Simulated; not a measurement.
**Quasiparticle gap of GaN (F-43m)**

How far does one-shot GW move the HSE06 gap of GaN (F-43m)?

Main program and level: unnamed code; HSE06, then G0W0 on it, plane waves, PAW.

**Experimental background.**

- Gap 3.23 eV: absorption onset (direct gap at Gamma) of unexcited film, from imaginary part of dielectric function; spectroscopic ellipsometry (steady-state reference of time-resolved measurement); 300 K; film on 3C-SiC/Si(001) (“Femtosecond pump-probe absorption edge spectroscopy of cubic GaN”, 2022, arxiv:2206.02223).

Most raw output is cut from this account.

In doubt: masses and optical values from hybrid runs of this build are listed as unsure (step 3), which bears on the screening that GW takes from such a start.

## Step 1: Set-up

It takes space group F-43m (No. 216, cubic). Conventional cell: a = 4.507 Å, b = 4.507 Å, c = 4.507 Å, α = 90.00°, β = 90.00°, γ = 90.00°. Nearest to Ga lie 4 N at 1.95 Å. Nearest to N lie 4 Ga at 1.95 Å. Farther neighbours and most contacts between anions are not listed.

The cell and positions are those that the Materials Project relaxed with its own functionals (PBE, PBE+U or r2SCAN), kept fixed. This is not the form that GaN usually takes at ambient conditions.

## Step 2: HSE06 levels on the mesh and at the corners of the zone

The screened hybrid is the usual rung above semilocal functionals: a quarter of exact exchange, cut off beyond a few ångström.

This step: DFT, HSE06, plane waves, PAW; PAW set soft_1.

Contents of input.yaml:

```yaml
crystal:
  lattice:
    - [0.0, 2.2535006075, 2.2535006075]
    - [2.2535006075, 0.0, 2.2535006075]
    - [2.2535006075, 2.2535006075, 0.0]
  atoms:
    - { symbol: Ga, position: [0.0, 0.0, 0.0] }
    - { symbol: "N", position: [0.75, 0.75, 0.75] }
kpoints:
  mp_grid: { grid: [6, 6, 6] }
  band_path:
    path:
      - [0.0, 0.0, 0.0]
      - [-0.5, -0.5, 0.0]
      - [-0.375, -0.375, 0.25]
      - [-0.375, 0.0, 0.375]
      - [0.0, 0.0, 0.5]
      - [-0.5, -0.25, 0.25]
    npoints: 1
hamiltonian:
  xc: hse06
  pseudopotentials: { kind: paw, paw: { folder: soft_1 } }
scf:
  occupations: { method: fixed }
  n_extra_bands: 4
output:
  eigenvalues: true
```

Run with:

```sh
> dft run input.yaml --threads 3 --pin off --max-ram 92160MiB --backend cuda --events-out ev --progress --plain --runs-dir out --devices 1 --max-vram 13GiB
```

Elapsed: 19 s, on 1 × NVIDIA H100 80GB HBM3 (shared by 6 runs) with 3 threads of AMD EPYC 7R13 (Zen 3), shared host; peak memory 1.1 GiB.

Numbers from this step:

```
gap                     : 2.961 eV
valence top at          : Γ
conduction bottom at    : Γ
least direct gap        : 2.961 eV
exact-exchange fraction : 0.25
```

The gap is direct, at Γ.

## Step 3: The quasiparticle correction

Now the one-shot GW correction: screening in the RPA, then the self-energy of the levels asked for. This step takes PAW set soft_1 files.

This step: G0W0 on HSE06, plane waves, PAW; PAW set soft_1.

input.yaml, the sections that differ from step 2:

```yaml
kpoints:
  mp_grid: { grid: [6, 6, 6] }
scf:
  occupations: { method: fixed }
gw:
  n_empty_bands: 68
  ecut_chi: 120
  qp_bands: [v2, c2]
  qp_kpoints: band_edges
  screening: { model: contour_deformation }
# crystal, hamiltonian: as in step 2
# output: removed
```

The job ended after 26 s (1 × NVIDIA H100 80GB HBM3 (shared by 6 runs) with 3 threads; peak memory 1.2 GiB).

Numbers from this step:

```
bands summed                                 : 77
RPA ε∞ on this mesh (eigenvalues)            : 4.725, 4.725, 4.725
plane waves in the screening matrix          : 65
q-points in the mesh                         : 216
G0W0 gap on the mesh                         : 3.407 eV
k of the valence top                         : 0, 0, 0
k of the conduction bottom                   : 0, 0, 0
starting gap on the mesh                     : 2.961 eV
Z at the valence top                         : 0.8002
Z at the conduction bottom                   : 0.8311
least direct G0W0 gap on the computed points : 3.407 eV
```

The gap on the mesh goes from 2.96 eV to 3.41 eV, a correction of +0.45 eV. Between the two edge states, bare exchange in place of the xc potential would open the gap by 6.93 eV, and correlation takes back 6.49 eV.

Limits: finite bands, cutoff and mesh; no spin-orbit coupling. v1 is the top filled band, c1 the lowest empty one. The levels before and after the correction (eV, zero at the valence-band top of each column):

```
       conduction bottom  valence top
HSE06               2.96         0.00
 G0W0               3.41         0.00
```

|  | level | occupation | energy (eV) |
| --- | --- | --- | --- |
| HSE06 | Γ v2-v1 | 2 | 0.000 |
| HSE06 | Γ c1 | 0 | 2.961 |
| HSE06 | Γ c2 | 0 | 11.927 |
| G0W0 | Γ v2-v1 | 2 | 0.000 |
| G0W0 | Γ c1 | 0 | 3.407 |
| G0W0 | Γ c2 | 0 | 12.321 |

Mean over the mesh in bins of 0.25 1/Å. The static inverse dielectric function, diagonal by length of q+G:

```
length of q+G (Å⁻¹)  static inverse dielectric function, diagonal
               0.43                                         0.265
               0.75                                         0.328
               1.02                                         0.385
               1.27                                         0.448
               1.49                                         0.503
               1.73                                         0.552
               2.01                                         0.614
               2.27                                         0.665
               2.49                                         0.704
               2.74                                         0.745
               3.02                                         0.783
               3.26                                         0.811
               3.49                                         0.834
               3.75                                         0.858
               4.02                                         0.880
               4.25                                         0.897
               4.50                                         0.914
               4.76                                         0.930
               5.00                                         0.942
               5.25                                         0.953
               5.49                                         0.961
```

The parts of the quasiparticle energy at the two band edges (eV; QP = start + Σx + Σc − Vxc):

```csv
run,edge,start,Σx,Σc,Vxc,Z,QP
G0W0,valence top,8.81,-23.64,2.87,-20.77,0.80,8.81
G0W0,conduction bottom,11.77,-10.86,-3.62,-14.92,0.83,12.21
```

For a hybrid start, Vxc holds its share of exact exchange.

## Step 4: Results

| Quantity | Value |
| --- | --- |
| HSE06 gap | 2.96 eV, direct |
| G0W0 gap on the mesh | 3.41 eV, from k = Γ to k = Γ |
| GW settings | 6×6×6 mesh, 68 empty bands, screening to 120 eV, PAW set soft_1 files |
| known limits | not at the basis limit; no spin-orbit coupling |

What this shows: G0W0 changes the gap by +0.45 eV, from 2.96 eV to 3.41 eV on the mesh: the valence edge shifts by −0.002 eV and the conduction edge by +0.44 eV on the run's own scale. Z is 0.80 and 0.83 at the edges, as usual for well-defined quasiparticles. Bands and cutoff are finite, so the gap is not at the basis limit. The miss can reach some tenths of an eV and take either sign; the mesh is an error of its own. Against experiment, by G0W0@HSE06: the direct gap of 3.41 eV lies +0.18 eV from the measured 3.23 eV (exciton, 300 K, on 3C-SiC/Si(001), 2022). An exciton line or allowed optical edge lies below the quasiparticle gap by the binding energy; a forbidden edge can push the onset above it. The calculation has static nuclei and no excitons; a measured gap holds zero-point and thermal motion, which mostly lowers it. The many-body steps are scalar-relativistic: spin-orbit coupling is not in them.

[Paths, hosts, dates, memory and timing lines, banners, echoed tables and standing remarks are left out of the program output.]

[Logs are printed without paths, hosts, clocks, repeated set-up lines and the standing remarks that a program may print on its own settings, such as how far it seeks lower states.]

[Runs of the session that timed out or met a known fault of the program may be left out.]

[Cells called generated may have been cut or substituted from an entry of the Crystallography Open Database or the Materials Project.]

[Hosts, paths, dates, database ids (printed as entryN), source tags and the programs' standing remarks are cut or masked in the printed files.]
